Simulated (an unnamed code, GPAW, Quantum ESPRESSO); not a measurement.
# Ba2BiSb2: valence-band photoemission, part 6 of 8

Aim: the valence spectrum of Ba2BiSb2 from He I to hard X-rays, and which orbitals make each feature.

unnamed code, Quantum ESPRESSO 7.5 and GPAW 26.7.0; DFT, PBE, plane-wave PAW, default files, scalar-relativistic (the session's first sound run).

So far. Step 2 (Self-consistent run, DOS and bands): At the Fermi level the DOS is 2.31 states/eV a cell. Step 4 (The same cell in Quantum ESPRESSO): The run ends at a pressure of 0.90 GPa, with forces up to 0.061 eV/Å.

## (7) Quantum ESPRESSO: bands

Level of this step: DFT, PBE, plane waves, ultrasoft GBRV pseudopotentials, scalar-relativistic (Quantum ESPRESSO).

The bands are solved at chosen points on the fixed potential.

Input file bands.in:

```
&control
  calculation = 'bands'
  prefix = 'pes'
  outdir = './tmp'
  pseudo_dir = './pp'
  verbosity = 'high'
/
&system
  ibrav = 0
  nat = 5
  ntyp = 3
  ecutwfc = 40.0
  ecutrho = 200.0
  occupations = 'smearing'
  nbnd = 47
  smearing = 'fd'
  degauss = 0.00367
/
&electrons
  conv_thr = 5e-09
  mixing_beta = 0.5
  electron_maxstep = 120
  diago_full_acc = .true.
/
ATOMIC_SPECIES
Bi 208.9804 bi_pbe_v1.uspp.F.UPF
Ba 137.3270 ba_pbe_v1.uspp.F.UPF
Sb 121.7600 sb_pbe_v1.4.uspp.F.UPF
CELL_PARAMETERS angstrom
 -2.401300000 3.843900000 4.950000000
 2.401300000 -3.843900000 4.950000000
 2.401300000 3.843900000 -4.950000000
ATOMIC_POSITIONS crystal
Bi 0.000000000 0.000000000 0.000000000
Ba 0.279790000 0.779790000 0.500000000
Ba 0.720210000 0.220210000 0.500000000
Sb 0.298400000 0.500000000 0.798400000
Sb 0.701600000 0.500000000 0.201600000
K_POINTS crystal
94
 0.00000000 0.00000000 0.00000000 1
 0.05000000 0.05000000 -0.05000000 1
 0.10000000 0.10000000 -0.10000000 1
 0.15000000 0.15000000 -0.15000000 1
 0.20000000 0.20000000 -0.20000000 1
 0.25000000 0.25000000 -0.25000000 1
 ! [... 86 more points ...]
 0.05000000 0.00000000 0.00000000 1
 0.00000000 0.00000000 0.00000000 1
```

Started as:

```sh
$ OMP_NUM_THREADS=1 mpirun -n 4 pw.x -nk 4 -in bands.in > bands.out
```

Log:

```text
[banner, memory and clock lines left out]
Program PWSCF v.7.5 starts

          URL

     Atomic positions and unit cell read from directory:
     ./tmp/pes.save/

     Message from routine setup:
     using ibrav=0 with symmetry is DISCOURAGED, use correct ibrav instead

     G-vector sticks info

     bravais-lattice index     =            0
     lattice parameter (alat)  =      12.6829  a.u.
     unit-cell volume          =    1233.3328 (a.u.)^3
     number of atoms/cell      =            5
     number of atomic types    =            3
     number of electrons       =        65.00
     number of Kohn-Sham states=           47
     kinetic-energy cutoff     =      40.0000  Ry
     charge density cutoff     =     200.0000  Ry
     Exchange-correlation=  SLA  PW   PBX  PBC
                           (   1   4   3   4   0   0   0)

     celldm(1)=  12.682908  celldm(2)=   0.000000  celldm(3)=   0.000000
     celldm(4)=   0.000000  celldm(5)=   0.000000  celldm(6)=   0.000000

     crystal axes: (cart. coord. in units of alat)
               a(1) = (  -0.357789   0.572733   0.737539 )
               a(2) = (   0.357789  -0.572733   0.737539 )
               a(3) = (   0.357789   0.572733  -0.737539 )

     reciprocal axes: (cart. coord. in units 2 pi/alat)
               b(1) = (  0.000000  0.873007  0.677930 )
               b(2) = (  1.397473 -0.000000  0.677930 )
               b(3) = (  1.397473  0.873007  0.000000 )

     PseudoPot. # 1 for Bi read from file:
     ./pp/bi_pbe_v1.uspp.F.UPF
     Pseudo is Ultrasoft + core correction, Zval = 15.0
     Generated by new atomic code, or converted to UPF format
     Using radial grid of  899 points,  6 beta functions with:
                l(1) =   0
                l(2) =   0
                l(3) =   1
                l(4) =   1
                l(5) =   2
                l(6) =   2
     Q(r) pseudized with  6 coefficients,  rinner =    1.000   1.000   1.000
                                                       1.000   1.000

     PseudoPot. # 2 for Ba read from file:
     ./pp/ba_pbe_v1.uspp.F.UPF
     Pseudo is Ultrasoft + core correction, Zval = 10.0
     Generated by new atomic code, or converted to UPF format
     Using radial grid of  907 points,  7 beta functions with:
                l(1) =   0
                l(2) =   0
                l(3) =   1
                l(4) =   1
                l(5) =   2
                l(6) =   2
                l(7) =   3
     Q(r) pseudized with  6 coefficients,  rinner =    1.700   1.700   1.700
                                                       1.700   1.700   1.700
                                                       1.700

     PseudoPot. # 3 for Sb read from file:
     ./pp/sb_pbe_v1.4.uspp.F.UPF
     Pseudo is Ultrasoft + core correction, Zval = 15.0
     Generated by new atomic code, or converted to UPF format
     Using radial grid of  891 points,  6 beta functions with:
                l(1) =   0
                l(2) =   0
                l(3) =   1
                l(4) =   1
                l(5) =   2
                l(6) =   2
     Q(r) pseudized with  8 coefficients,  rinner =    1.350   1.350   1.350
                                                       1.350   1.350

     atomic species   valence    mass     pseudopotential
     Bi               15.00   208.98040     Bi( 1.00)
     Ba               10.00   137.32700     Ba( 1.00)
     Sb               15.00   121.76000     Sb( 1.00)

      8 Sym. Ops., with inversion, found

                                    s                        frac. trans.

      isym =  1     identity

 cryst.   s( 1) = (     1          0          0      )
                  (     0          1          0      )
                  (     0          0          1      )

 cart.    s( 1) = (  1.0000000  0.0000000 -0.0000000 )
                  (  0.0000000  1.0000000  0.0000000 )
                  ( -0.0000000  0.0000000  1.0000000 )

      isym =  2     180 deg rotation - cart. axis [0,0,1]

 cryst.   s( 2) = (     0          1          0      )
                  (     1          0          0      )
                  (    -1         -1         -1      )

 cart.    s( 2) = ( -1.0000000 -0.0000000 -0.0000000 )
                  ( -0.0000000 -1.0000000  0.0000000 )
                  (  0.0000000 -0.0000000  1.0000000 )

      isym =  3     180 deg rotation - cart. axis [0,1,0]

 cryst.   s( 3) = (     0          0          1      )
                  (    -1         -1         -1      )
                  (     1          0          0      )

 cart.    s( 3) = ( -1.0000000  0.0000000  0.0000000 )
                  ( -0.0000000  1.0000000 -0.0000000 )
                  (  0.0000000  0.0000000 -1.0000000 )

      isym =  4     180 deg rotation - cart. axis [1,0,0]

 cryst.   s( 4) = (    -1         -1         -1      )
                  (     0          0          1      )
                  (     0          1          0      )

 cart.    s( 4) = (  1.0000000 -0.0000000  0.0000000 )
                  (  0.0000000 -1.0000000 -0.0000000 )
                  ( -0.0000000 -0.0000000 -1.0000000 )

      isym =  5     inversion

 cryst.   s( 5) = (    -1          0          0      )
[...]
cart.    s( 5) = ( -1.0000000 -0.0000000  0.0000000 )
[...]
isym =  6     inv. 180 deg rotation - cart. axis [0,0,1]

 cryst.   s( 6) = (     0         -1          0      )
[...]
cart.    s( 6) = (  1.0000000  0.0000000  0.0000000 )
[...]
isym =  7     inv. 180 deg rotation - cart. axis [0,1,0]

 cryst.   s( 7) = (     0          0         -1      )
                  (     1          1          1      )
                  (    -1          0          0      )

 cart.    s( 7) = (  1.0000000 -0.0000000 -0.0000000 )
                  (  0.0000000 -1.0000000  0.0000000 )
                  ( -0.0000000 -0.0000000  1.0000000 )

      isym =  8     inv. 180 deg rotation - cart. axis [1,0,0]

 cryst.   s( 8) = (     1          1          1      )
                  (     0          0         -1      )
                  (     0         -1          0      )

 cart.    s( 8) = ( -1.0000000  0.0000000 -0.0000000 )
                  ( -0.0000000  1.0000000  0.0000000 )
                  (  0.0000000  0.0000000  1.0000000 )

   Cartesian axes

     site n.     atom                  positions (alat units)
         1        Bi     tau(   1) = (   0.0000000   0.0000000   0.0000000  )
         2        Ba     tau(   2) = (   0.3577886   0.0000000   0.4127123  )
         3        Ba     tau(   3) = (   0.0000000   0.5727329   0.3248271  )
         4        Sb     tau(   4) = (   0.3577886   0.3418070   0.0000000  )
[...]
13.4421  13.5963  13.7734  14.2184  14.4315  14.4578  14.9600

          k = 0.0000-0.0000 0.1356 (  5261 PWs)   bands (ev):

   -19.2216 -19.1853 -19.1589 -19.1425 -19.1249 -19.0917 -19.0367 -19.0337
   -19.0245 -19.0147 -18.6140 -18.5748 -13.3295 -13.3242 -13.1875 -13.1827
   -13.1310  -4.0507  -4.0198  -3.9145  -3.8010  -3.7435  -3.7255  -1.7866
     0.7018   1.0037   6.6095   7.1853   7.4113   7.7316   8.4802   8.5684
     8.6492   9.8856  10.2469  11.5652  11.5691  12.9029  13.1033  13.1841
    13.4636  13.5689  13.9354  14.0838  14.3138  14.4754  14.9442

          k =-0.0000-0.0000 0.2034 (  5261 PWs)   bands (ev):

   -19.2217 -19.1853 -19.1589 -19.1425 -19.1241 -19.0917 -19.0367 -19.0338
[...]
13.4977  13.5337  13.7926  14.1638  14.3782  14.6847  14.8681

          k = 0.0000-0.0000 0.2712 (  5253 PWs)   bands (ev):

[...]
13.4880  13.8218  13.8629  14.2984  14.4078  14.6265  14.8125

          k = 0.0000 0.0000 0.3390 (  5271 PWs)   bands (ev):

[...]
13.4295  14.1767  14.1903  14.2063  14.4129  14.4137  14.9007

          k =-0.0000-0.0000 0.4068 (  5289 PWs)   bands (ev):

[...]
13.3379  13.8464  14.0532  14.4069  14.5160  14.7050  14.8629

          k =-0.0000-0.0000 0.4746 (  5281 PWs)   bands (ev):

[...]
13.2402  13.4024  13.9060  14.3952  14.5786  14.7667  15.0822

          k = 0.0000-0.0000 0.5423 (  5279 PWs)   bands (ev):

[...]
12.9811  13.1590  13.7852  14.3562  14.3837  14.9094  15.0436

          k = 0.0000-0.0000 0.6101 (  5284 PWs)   bands (ev):

[...]
12.6322  13.1066  13.7059  14.1326  14.3756  14.9685  14.9826

          k = 0.0000 0.0000 0.6779 (  5262 PWs)   bands (ev):

[...]
12.4666  13.0887  13.6782  14.0341  14.3727  14.9618  14.9832

          k = 0.0534-0.0000 0.6779 (  5280 PWs)   bands (ev):

[...]
12.4878  13.0369  13.7143  14.0426  14.4454  14.6987  15.2501

          k = 0.1069-0.0000 0.6779 (  5276 PWs)   bands (ev):

[...]
12.5908  12.9117  13.8183  14.0654  14.4527  14.6344  15.5117

          k = 0.1603-0.0000 0.6779 (  5266 PWs)   bands (ev):

[...]
12.7657  12.8686  13.9783  14.0868  14.2794  14.8926  15.7285

          k = 0.2137-0.0000 0.6779 (  5257 PWs)   bands (ev):

[...]
12.6464  13.1879  14.0714  14.1792  14.2553  15.1843  15.7837

          k = 0.2672-0.0000 0.6779 (  5269 PWs)   bands (ev):

[...]
12.6136  13.5370  14.0956  14.3363  14.4045  15.4256  15.6804

          k = 0.3206-0.0000 0.6779 (  5273 PWs)   bands (ev):

[...]
k = 0.3740-0.0000 0.6779 (  5261 PWs)   bands (ev):

[...]
k = 0.4274-0.0000 0.6779 (  5281 PWs)   bands (ev):

[...]
k = 0.4809-0.0000 0.6779 (  5279 PWs)   bands (ev):

[...]
k = 0.5343-0.0000 0.6779 (  5277 PWs)   bands (ev):

[...]
k = 0.8632 0.0000 0.0000 (  5277 PWs)   bands (ev):

[...]
k = 0.7769-0.0000 0.0000 (  5285 PWs)   bands (ev):

[...]
k = 0.6905-0.0000-0.0000 (  5273 PWs)   bands (ev):

[...]
k = 0.6042-0.0000-0.0000 (  5289 PWs)   bands (ev):

[...]
k = 0.5179 0.0000-0.0000 (  5275 PWs)   bands (ev):

[...]
k = 0.4316 0.0000 0.0000 (  5271 PWs)   bands (ev):

[...]
k = 0.3453-0.0000-0.0000 (  5287 PWs)   bands (ev):

[...]
k = 0.2590 0.0000-0.0000 (  5271 PWs)   bands (ev):

[...]
k = 0.1726-0.0000-0.0000 (  5275 PWs)   bands (ev):

[...]
k = 0.0863-0.0000-0.0000 (  5253 PWs)   bands (ev):

[...]
k = 0.0000 0.0000 0.0000 (  5269 PWs)   bands (ev):

[...]
k = 0.0000 0.0700 0.0000 (  5261 PWs)   bands (ev):

[...]
k = 0.0000 0.1399 0.0000 (  5267 PWs)   bands (ev):

[...]
k =-0.0000 0.2099 0.0000 (  5269 PWs)   bands (ev):

[...]
k = 0.0000 0.2799 0.0000 (  5245 PWs)   bands (ev):

[...]
k = 0.0000 0.3499-0.0000 (  5247 PWs)   bands (ev):

[...]
k =-0.0000 0.4198 0.0000 (  5247 PWs)   bands (ev):

[...]
k = 0.0000 0.4898 0.0000 (  5255 PWs)   bands (ev):

[...]
k = 0.0000 0.5598 0.0000 (  5262 PWs)   bands (ev):

[...]
k =-0.0000 0.6298-0.0000 (  5272 PWs)   bands (ev):

[...]
k = 0.0000 0.6997-0.0000 (  5278 PWs)   bands (ev):

[...]
k =-0.0000 0.1733 0.6779 (  5278 PWs)   bands (ev):

[...]
k = 0.0000 0.1560 0.6779 (  5276 PWs)   bands (ev):

[...]
k = 0.0000 0.1386 0.6779 (  5276 PWs)   bands (ev):

[...]
k =-0.0000 0.1213 0.6779 (  5274 PWs)   bands (ev):

[...]
k =-0.0000 0.1040 0.6779 (  5268 PWs)   bands (ev):

[...]
k =-0.0000 0.0866 0.6779 (  5268 PWs)   bands (ev):

[...]
k = 0.0000 0.0693 0.6779 (  5270 PWs)   bands (ev):

[...]
k = 0.0000 0.0520 0.6779 (  5268 PWs)   bands (ev):

[...]
k =-0.0000 0.0347 0.6779 (  5272 PWs)   bands (ev):

[...]
k =-0.0000 0.0173 0.6779 (  5266 PWs)   bands (ev):

[...]
k = 0.0000 0.0000 0.6779 (  5262 PWs)   bands (ev):

[...]
k = 0.0000 0.0000 0.0000 (  5269 PWs)   bands (ev):

[...]
k = 0.0699-0.0000 0.0339 (  5257 PWs)   bands (ev):

[...]
k = 0.1397-0.0000 0.0678 (  5264 PWs)   bands (ev):

[...]
k = 0.2096-0.0000 0.1017 (  5264 PWs)   bands (ev):

[...]
13.4651  13.6789  13.7233  14.0292  14.2842  14.5352  14.6557

          k = 0.2795-0.0000 0.1356 (  5270 PWs)   bands (ev):

[...]
13.4092  13.6878  13.7449  14.1587  14.1736  14.3957  14.7420

          k = 0.3494-0.0000 0.1695 (  5262 PWs)   bands (ev):

[...]
13.3789  13.6317  13.6648  14.0812  14.0932  14.5269  14.8665

          k = 0.4192-0.0000 0.2034 (  5266 PWs)   bands (ev):

[...]
13.3415  13.3874  13.6240  14.0217  14.1265  14.7362  14.9980

          k = 0.4891-0.0000 0.2373 (  5265 PWs)   bands (ev):

[...]
13.3081  13.3332  13.5499  14.0880  14.3372  14.9071  15.0765

          k = 0.5590-0.0000 0.2712 (  5269 PWs)   bands (ev):

[...]
13.3253  13.4743  13.5328  14.2718  14.6389  14.9687  15.1257

          k = 0.6289-0.0000 0.3051 (  5284 PWs)   bands (ev):

[...]
-13.1288  -4.0504  -3.9872  -3.9640  -3.8867  -3.8474  -3.8368  -1.1134
     0.1076   1.3911   5.3223   6.1352   7.0874   7.8348   7.8829   8.0456
    10.4563  10.7705  11.6217  11.7994  12.1253  12.4907  12.6723  13.2780
    13.4188  13.6304  13.7887  14.4110  14.9268  14.9533  15.2414

          k = 0.6987-0.0000 0.3390 (  5290 PWs)   bands (ev):

   -19.2209 -19.1882 -19.1586 -19.1418 -19.1201 -19.0917 -19.0426 -19.0341
   -19.0235 -19.0145 -18.5927 -18.5802 -13.3283 -13.3260 -13.1879 -13.1824
   -13.1288  -4.0541  -3.9868  -3.9690  -3.8698  -3.8533  -3.8466  -1.0977
     0.0977   1.4029   5.2908   6.1056   7.1087   7.7855   7.8895   8.0346
    10.4456  10.9404  11.4942  11.8291  12.0730  12.4823  12.6794  13.2772
    13.3976  13.7954  13.9709  14.3231  15.0484  15.0561  15.2355

          k = 0.6987 0.0437 0.3390 (  5296 PWs)   bands (ev):

[... further rows ...]
```

Electronic bands along the path, in eV, zero at the Fermi level; # counts the bands kept:

| point | #6 | #7 | #8 | #9 | #10 | #11 | #12 | #13 |
| --- | --- | --- | --- | --- | --- | --- | --- | --- |
| Γ | -1.79 | -1.52 | -0.76 | -0.76 | -0.66 | 0.35 | 1.14 | 2.47 |
| halfway | -2.16 | -0.99 | -0.98 | -0.54 | -0.51 | 0.42 | 1.22 | 1.69 |
| X | -2.12 | -1.19 | -0.43 | -0.16 | -0.02 | 0.27 | 1.08 | 1.22 |
| halfway | -1.81 | -1.33 | -1.21 | -0.34 | 0.41 | 0.53 | 1.57 | 1.89 |
| F2 | -2.30 | -1.62 | -1.25 | -1.14 | 1.05 | 1.63 | 2.04 | 2.17 |
| jump to Σ0 | -2.30 | -1.62 | -1.25 | -1.14 | 1.05 | 1.63 | 2.04 | 2.17 |
| halfway | -1.79 | -1.63 | -1.35 | -1.05 | 0.62 | 1.40 | 1.67 | 2.70 |
| Γ | -1.79 | -1.52 | -0.76 | -0.76 | -0.66 | 0.35 | 1.14 | 2.47 |
| halfway | -2.38 | -1.50 | -1.21 | -0.24 | 0.19 | 0.73 | 1.39 | 1.64 |
| Y0 | -2.08 | -1.27 | -0.88 | -0.45 | 0.32 | 0.81 | 1.12 | 1.47 |
| jump to U0 | -2.08 | -1.27 | -0.88 | -0.45 | 0.32 | 0.81 | 1.12 | 1.47 |
| halfway | -2.11 | -1.21 | -0.51 | -0.45 | 0.29 | 0.36 | 1.13 | 1.26 |
| X | -2.12 | -1.19 | -0.43 | -0.16 | -0.02 | 0.27 | 1.08 | 1.22 |
| jump to Γ | -1.79 | -1.52 | -0.76 | -0.76 | -0.66 | 0.35 | 1.14 | 2.47 |
| halfway | -2.11 | -1.57 | -1.23 | -1.02 | 0.59 | 1.08 | 1.60 | 2.36 |
| R | -2.18 | -1.50 | -1.40 | -1.25 | 1.16 | 1.65 | 2.21 | 2.54 |
| halfway | -1.65 | -1.59 | -1.45 | -1.02 | -0.44 | 1.44 | 1.62 | 2.83 |
| W | -2.10 | -1.71 | -1.35 | -1.17 | -0.73 | 0.59 | 1.20 | 3.24 |
| halfway | -2.42 | -1.78 | -1.48 | -0.66 | -0.04 | 1.28 | 1.73 | 2.05 |
| S | -2.16 | -2.08 | -1.39 | -0.16 | 0.31 | 0.90 | 1.52 | 1.81 |
| halfway | -2.01 | -1.83 | -0.98 | -0.55 | -0.02 | 0.80 | 1.21 | 1.73 |
| Γ | -1.79 | -1.52 | -0.76 | -0.76 | -0.66 | 0.35 | 1.14 | 2.47 |

Of the bands kept, 2 cross the Fermi level on this path.

(Part 6 of 8 ends here.)

[Logs are printed without paths, hosts, clocks, repeated set-up lines and the standing remarks that a program may print on its own settings, such as how far it seeks lower states.]

[Hosts, paths, dates, database ids (printed as entryN), source tags and the programs' standing remarks are cut or masked in the printed files.]

[Maps of the electrostatic potential energy from the unnamed code leave out the sawtooth potential of an applied field or a dipole correction, so their vacuum need not be flat; work functions include it.]

[Peak lists hold at most the 14 tallest peaks of each spectrum; further lines can be left out.]
